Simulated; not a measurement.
**V_P (site 1) in CdP2 (Pna2_1): charge-transition levels and formation energies**

Wanted: the transition levels of a vacancy in CdP2 (Pna2_1), from a cell of 72 host atoms with 1 P taken out.

Method: place-levels on HSE06 runs: charge-transition levels and formation energies with image-charge correction and potential alignment at the atomic sites.

In doubt: a hybrid run on one k-point (in some of the runs), which bears on gaps, levels and energies; the hybrid run may have settled on a false gap or state (in some of the runs), so the values of those runs are not to be relied on.

**1. The starting structure**

The cell holds 71 atoms: 24 Cd and 47 P. Its edges and angles: a = 11.331 Å, b = 11.331 Å, c = 15.621 Å, α = 90.0°, β = 90.0°, γ = 122.6°. It derives from CdP2 (space group Pna2_1). Nearest the centre at fractional (0.641, 0.635, 0.533): P41 at 2.17 Å, P43 at 2.21 Å, Cd29 at 2.59 Å, Cd32 at 2.62 Å, P63 at 3.57 Å, P39 at 3.57 Å, Cd31 at 3.78 Å, Cd52 at 3.85 Å.

As a file:

```xyz
71
Lattice="9.9400 5.4399 0.0000 -9.9400 5.4399 0.0000 0.0000 0.0000 15.6209" Properties=species:S:1:pos:R:3 pbc="T T T"
Cd    3.4602    2.1796    1.2883
Cd    3.4602    7.6195    1.2883
Cd   -3.4602    3.2603    3.8918
Cd   -3.4602    8.7002    3.8918
Cd   -1.5098    5.9803    1.2883
Cd    8.4302    5.9803    1.2883
Cd   -8.4302    4.8996    3.8918
Cd    1.5098    4.8996    3.8918
P    -4.9098    6.6624    3.1137
P     5.0302    6.6624    3.1137
P    -5.0302    4.2174    0.5102
P     4.9098    4.2174    0.5102
P     0.0602    1.4974    3.1137
P     0.0602    6.9373    3.1137
P    -0.0602    3.9425    0.5102
P    -0.0602    9.3824    0.5102
P     1.1878    3.0451    2.0926
P     1.1878    8.4850    2.0926
P    -1.1878    2.3948    4.6961
P    -1.1878    7.8347    4.6961
P    -3.7822    5.1148    2.0926
P     6.1578    5.1148    2.0926
P    -6.1578    5.7650    4.6961
P     3.7822    5.7650    4.6961
Cd    3.4602    2.1796    6.4953
Cd    3.4602    7.6195    6.4953
Cd   -3.4602    3.2603    9.0988
Cd   -3.4602    8.7002    9.0988
Cd   -1.5098    5.9803    6.4953
Cd    8.4302    5.9803    6.4953
Cd   -8.4302    4.8996    9.0988
Cd    1.5098    4.8996    9.0988
P    -4.9098    6.6624    8.3206
P     5.0302    6.6624    8.3206
P    -5.0302    4.2174    5.7172
P     4.9098    4.2174    5.7172
P     0.0602    1.4974    8.3206
P    -0.0602    3.9425    5.7172
P    -0.0602    9.3824    5.7172
P     1.1878    3.0451    7.2996
P     1.1878    8.4850    7.2996
P    -1.1878    2.3948    9.9031
P    -1.1878    7.8347    9.9031
P    -3.7822    5.1148    7.2996
P     6.1578    5.1148    7.2996
P    -6.1578    5.7650    9.9031
P     3.7822    5.7650    9.9031
Cd    3.4602    2.1796   11.7022
Cd    3.4602    7.6195   11.7022
Cd   -3.4602    3.2603   14.3057
Cd   -3.4602    8.7002   14.3057
Cd   -1.5098    5.9803   11.7022
Cd    8.4302    5.9803   11.7022
Cd   -8.4302    4.8996   14.3057
Cd    1.5098    4.8996   14.3057
P    -4.9098    6.6624   13.5276
P     5.0302    6.6624   13.5276
P    -5.0302    4.2174   10.9241
P     4.9098    4.2174   10.9241
P     0.0602    1.4974   13.5276
P     0.0602    6.9373   13.5276
P    -0.0602    3.9425   10.9241
P    -0.0602    9.3824   10.9241
P     1.1878    3.0451   12.5066
P     1.1878    8.4850   12.5066
P    -1.1878    2.3948   15.1100
P    -1.1878    7.8347   15.1100
P    -3.7822    5.1148   12.5066
P     6.1578    5.1148   12.5066
P    -6.1578    5.7650   15.1100
P     3.7822    5.7650   15.1100
```

Known beforehand: the electronic dielectric constant, (9.63, 10.09, 10.46), and the static one, (11.73, 12.50, 11.74), computed on the host (DFPT, PBEsol).

The cell's shortest repeat is 10.9 Å.

**2. What was run first**

A transition level is the Fermi level at which two charge states cost the same, so each charge needs its own total energy, at its own relaxed structure.

Each atom starts 0.08 Å or so off its site in a random direction. Forces are taken at the zone centre alone. The cell holds 1 electron more than the neutral one, with a uniform background that keeps it neutral on the whole.

One state's input; the others differ in charge, spin, start and seed, and in occupations where the table says so.

qm1.relax/input.yaml

```yaml
crystal:
  lattice:
    - [9.94001321, 5.43991684, 0.0]
    - [-9.94001321, 5.43991684, 0.0]
    - [0.0, 0.0, 5.20695796]
  atoms:
    - { symbol: Cd, position: [0.374388, 0.026283, 0.247422] }
    - { symbol: Cd, position: [0.874388, 0.526283, 0.247422] }
    - { symbol: Cd, position: [0.125612, 0.473717, 0.747422] }
    - { symbol: Cd, position: [0.625612, 0.973717, 0.747422] }
    - { symbol: Cd, position: [0.473717, 0.625612, 0.247422] }
    - { symbol: Cd, position: [0.973717, 0.125612, 0.247422] }
    - { symbol: Cd, position: [0.026283, 0.874388, 0.747422] }
    - { symbol: Cd, position: [0.526283, 0.374388, 0.747422] }
    - { symbol: P, position: [0.365394, 0.859339, 0.597986] }
    - { symbol: P, position: [0.865394, 0.359339, 0.597986] }
    - { symbol: P, position: [0.134606, 0.640661, 0.097986] }
    - { symbol: P, position: [0.634606, 0.140661, 0.097986] }
    - { symbol: P, position: [0.140661, 0.134606, 0.597986] }
    - { symbol: P, position: [0.640661, 0.634606, 0.597986] }
    - { symbol: P, position: [0.359339, 0.365394, 0.097986] }
    - { symbol: P, position: [0.859339, 0.865394, 0.097986] }
    - { symbol: P, position: [0.339632, 0.220135, 0.401893] }
    - { symbol: P, position: [0.839632, 0.720135, 0.401893] }
    - { symbol: P, position: [0.160368, 0.279865, 0.901893] }
    - { symbol: P, position: [0.660368, 0.779865, 0.901893] }
    - { symbol: P, position: [0.279865, 0.660368, 0.401893] }
    - { symbol: P, position: [0.779865, 0.160368, 0.401893] }
    - { symbol: P, position: [0.220135, 0.839632, 0.901893] }
    - { symbol: P, position: [0.720135, 0.339632, 0.901893] }
  supercell: [1, 1, 3]
  defects: [{ vacancy: 37 }]
total_charge: -1
basis:
  ecutwfc: 420
  xc_grid: 2
hamiltonian:
  xc: pbesol
kpoints:
  mp_grid: { grid: [1, 1, 1] }
scf:
  occupations: { method: fixed }
  max_iter: 100
output:
  forces: true
  charged_corrections:
    epsilon: [9.63, 10.09, 10.46]
    static_epsilon: [11.73, 12.5, 11.74]
    defect_position: [0.640488, 0.634018, 0.532707]
relax:
  f_tol: 0.02
  max_steps: 60
  random_displacement: { amplitude: 0.08, seed: 7460 }
checkpoint:
  write: "../qm1.relax.run"
  compress: false
  write_wavefunctions: true
  write_every: 100000
```

The run is started by

```sh
$ dft run input.yaml --threads 32 --pin off --max-ram 131891MiB --backend cuda --events-out ev --progress --plain --runs-dir out
```

Exact exchange opens the gap and lessens the self-interaction that spreads bound carriers; this run is a single point, since a relaxation would cost many times more.

The run of this state that the levels use, under HSE06:

qm1.hyb/input.yaml

```yaml
crystal:
  checkpoint: "../qm1.relax.run"
  host: checkpoint
total_charge: -1
basis:
  ecutwfc: 420
  xc_grid: 2
hamiltonian:
  xc: hse06
kpoints:
  mp_grid: { grid: [1, 1, 1] }
scf:
  occupations: { method: fixed }
  max_iter: 100
output:
  forces: true
  charged_corrections:
    epsilon: [9.63, 10.09, 10.46]
    static_epsilon: [11.73, 12.5, 11.74]
    defect_position: [0.640488, 0.634018, 0.532707]
  eigenvalues: true
  eigenstates: { localisation: true }
checkpoint:
  read: "../qm1.relax.run"
  write: "../qm1.hyb.run"
  compress: false
  write_wavefunctions: false
  write_every: 100000
```

Relaxations under PBEsol at the zone centre alone; times on 1 × NVIDIA GB200 with 32 threads of Arm Neoverse V2, shared host:

```
charge  moment (μB)  occupations    outcome  steps  largest displacement against the far atoms (Å)   time
    −1            0        fixed  converged     12                                            1.06  7.7 s
     0            1        fixed  converged      9                                            0.38  6.6 s
    +1            0        fixed  converged     10                                            0.60  6.3 s
    +2            1        fixed  converged     11                                            0.58  9.2 s
    +3            0        fixed  converged     12                                            0.82  7.1 s
```

Single points under HSE06 at the zone centre alone; times on 1 × NVIDIA GB200 with 32 threads of Arm Neoverse V2, shared host:

```
charge  moment (μB)  occupations    outcome   time
    −1            0        fixed  converged  9.2 s
     0            1        fixed  converged   22 s
    +1            0        fixed  converged  9.3 s
    +2            1        fixed  converged   23 s
    +3            0        fixed  converged  9.1 s
```

Distances (Å) from the ideal centre to the nearest atoms after relaxation with PBEsol:

```
charge  moment (μB)       1.      2.       3.       4.       5.       6.
    −1            0  Cd 1.59  P 2.14   P 2.16  Cd 2.99   P 3.38  Cd 3.50
     0            1   P 1.87  P 2.16  Cd 2.53  Cd 2.98  Cd 3.55   P 3.56
    +1            0   P 1.72  P 1.74  Cd 3.05  Cd 3.06   P 3.36   P 3.59
    +2            1   P 1.67  P 1.74  Cd 3.05  Cd 3.06   P 3.34   P 3.53
    +3            0   P 1.64  P 1.81  Cd 3.02  Cd 3.06   P 3.32   P 3.48
```

**3. place-levels, PBEsol, the zone centre alone**

levels.relax.yaml

```yaml
host:
  run: host.relax.run
states: [qm1.relax.run, q0_M1.relax.run, qp1.relax.run, qp2_M1.relax.run, qp3.relax.run]
chemical_potentials:
  P:
    energy: -740.035931
    dataset: <sha256 of the dataset>
```

The run is started by

```sh
$ dft place-levels levels.relax.yaml -- --threads 32 --pin off --max-ram 131891MiB
```

Numbers of over 12 decimals in the logs are rounded to 6 here.

The program printed:

```text
(+3/+2) 0.232 eV beneath the valence edge (-0.432 eV without the band-filling correction), in the valence band
(+2/+1) 0.059 eV beneath the valence edge (-0.272 eV without the band-filling correction), in the valence band
(+1/0) 0.560 eV above the valence edge, 0.780 eV under the conduction edge
(0/-1) 0.634 eV above the valence edge, 0.706 eV under the conduction edge
formation energy of charge +3: +1.796 eV with the Fermi level at the valence edge
formation energy of charge +2: +1.565 eV with the Fermi level at the valence edge
formation energy of charge +1: +1.506 eV with the Fermi level at the valence edge
formation energy of charge 0: +2.065 eV with the Fermi level at the valence edge
formation energy of charge -1: +2.699 eV with the Fermi level at the valence edge
  edges by pbesol, gap 1.339 eV; the host is sampled to repeats of 10.88 Å
[... the lines on each state left out ...]
```

Elapsed: 0.15 s, on 32 threads of Arm Neoverse V2, shared host.

Under PBEsol the gap is 1.34 eV, (+3/+2) -0.23 (outside the gap) (with band filling), (+2/+1) -0.06 (outside the gap) (with band filling), (+1/0) 0.56, (0/−1) 0.63 eV.

**4. A changed set-up**

In this try the input is made faulty on purpose, to show what that does.

A choice is tested by changing it alone.

levels.relax.try.yaml is levels.relax.yaml with these lines changed:

```diff
+epsilon: 1.0001
+static_epsilon: 1.0001
```

The run is started by

```sh
$ dft place-levels levels.relax.try.yaml -- --threads 32 --pin off --max-ram 131891MiB
```

The program printed:

```text
[...]
(+1/0) 0.307 eV beneath the valence edge, in the valence band; not on the lower envelope
(0/-1) 1.471 eV above the valence edge (+1.494 eV without the band-filling correction), in the conduction band
(+2/0) 0.183 eV beneath the valence edge (-1.612 eV without the band-filling correction), in the valence band: charges between them are lowest nowhere
formation energy of charge +3: +2.663 eV with the Fermi level at the valence edge
formation energy of charge +2: +2.431 eV with the Fermi level at the valence edge
formation energy of charge +1: +2.372 eV with the Fermi level at the valence edge
formation energy of charge 0: +2.065 eV with the Fermi level at the valence edge
formation energy of charge -1: +3.536 eV with the Fermi level at the valence edge
  edges by pbesol, gap 1.339 eV; the host is sampled to repeats of 10.88 Å
[... the lines on each state left out ...]
```

Elapsed: 0.15 s, on 32 threads of Arm Neoverse V2, shared host.

The change: no screening of the image charge.

Levels in eV above the valence top; the changed ones are not the defect's:

```csv
,gap (eV),(+3/+2),(+2/+1),(+1/0),(0/−1)
changed,1.34,-0.23,-0.06,-0.31,1.47
as set up,1.34,-0.23,-0.06,0.56,0.63
```

The largest shift is 0.87 eV, band-filling terms included.

**5. Placing the levels, PBEsol, one point at (¼, ¼, ¼)**

The energy is taken again at one point at (¼, ¼, ¼), on the same structure.

qm1.semi/input.yaml, as its differences from qm1.hyb/input.yaml of step 2:

```diff
@@ -8,5 +8,5 @@
 hamiltonian:
-  xc: hse06
+  xc: pbesol
 kpoints:
-  mp_grid: { grid: [1, 1, 1] }
+  mp_grid: { grid: [1, 1, 1], shift: [0.25, 0.25, 0.25] }
 scf:
@@ -24,3 +24,3 @@
   read: "../qm1.relax.run"
-  write: "../qm1.hyb.run"
+  write: "../qm1.semi.run"
   compress: false
```

The job ended after 2.5 s (1 × NVIDIA GB200 with 32 threads; peak memory 1.7 GiB; 13 s of CPU time).

levels.semi.yaml

```yaml
host:
  run: host.semi.run
states: [qm1.semi.run, q0_M1.semi.run, qp1.semi.run, qp2_M1.semi.run, qp3.semi.run]
geometry_from:
  qm1.semi.run: qm1.relax.run
  q0_M1.semi.run: q0_M1.relax.run
  qp1.semi.run: qp1.relax.run
  qp2_M1.semi.run: qp2_M1.relax.run
  qp3.semi.run: qp3.relax.run
  host.semi.run: host.relax.run
chemical_potentials:
  P:
    energy: -740.035931
    dataset: <sha256 of the dataset>
```

The run is started by

```sh
$ dft place-levels levels.semi.yaml -- --threads 32 --pin off --max-ram 131891MiB
```

The program printed:

```text
[...]
(+1/0) 0.636 eV above the valence edge, 0.713 eV under the conduction edge; not on the lower envelope
(0/-1) 0.593 eV above the valence edge, 0.756 eV under the conduction edge; not on the lower envelope
[...]
formation energy of charge +3: +2.081 eV with the Fermi level at the valence edge
formation energy of charge +2: +1.874 eV with the Fermi level at the valence edge
formation energy of charge +1: +1.823 eV with the Fermi level at the valence edge
formation energy of charge 0: +2.460 eV with the Fermi level at the valence edge
formation energy of charge -1: +3.053 eV with the Fermi level at the valence edge
  edges by pbesol, gap 1.349 eV; the host is sampled to repeats of 19.30 Å
[... the lines on each state left out ...]
```

It took 0.35 s on 32 threads.

Under PBEsol the gap is 1.35 eV, (+3/+2) -0.21 (outside the gap) (with band filling), (+2/+1) -0.05 (outside the gap) (with band filling), (+1/0) 0.64, (0/−1) 0.59 eV; the steps are inverted, so the lowest state changes at (+1/−1) 0.61 eV.

**6. What a wrong or other choice does**

In this try the input is made faulty on purpose, to show what that does.

A choice is tested by changing it alone.

levels.semi.try.yaml is levels.semi.yaml with these lines changed:

```diff
+epsilon: 1.0001
+static_epsilon: 1.0001
```

The run is started by

```sh
$ dft place-levels levels.semi.try.yaml -- --threads 32 --pin off --max-ram 131891MiB
```

The program printed:

```text
[...]
(+1/0) 0.230 eV beneath the valence edge, in the valence band; not on the lower envelope
(0/-1) 1.459 eV above the valence edge, in the conduction band
[...]
formation energy of charge +3: +2.947 eV with the Fermi level at the valence edge
formation energy of charge +2: +2.735 eV with the Fermi level at the valence edge
formation energy of charge +1: +2.690 eV with the Fermi level at the valence edge
formation energy of charge 0: +2.460 eV with the Fermi level at the valence edge
formation energy of charge -1: +3.919 eV with the Fermi level at the valence edge
  edges by pbesol, gap 1.349 eV; the host is sampled to repeats of 19.30 Å
[... the lines on each state left out ...]
```

Wall time 0.32 s (32 threads of Arm Neoverse V2, shared host).

The change: no screening of the image charge.

Levels in eV above the valence top; the changed ones are not the defect's:

```
           gap (eV)  (+3/+2)  (+2/+1)  (+1/0)  (0/−1)
  changed      1.35    -0.21    -0.05   -0.23    1.46
as set up      1.35    -0.21    -0.05    0.64    0.59
```

The largest shift is 0.87 eV, band-filling terms included.

(Part 1 of 2 ends here.)

[Logs are printed without paths, hosts, clocks, repeated set-up lines and the standing remarks that a program may print on its own settings, such as how far it seeks lower states.]

[Hosts, paths, dates, database ids (printed as entryN), source tags and the programs' standing remarks are cut or masked in the printed files.]

[Where a table of states has a column of steps, it counts the stored structures, which are thinned; the runs took as many ionic steps or more.]

[A defect's name tells the site on which it was built; relaxed atoms can leave that site.]

[For some hosts the program warned that the k-mesh of the response run may be too coarse for force constants and the static dielectric constant; such warnings are not shown here.]
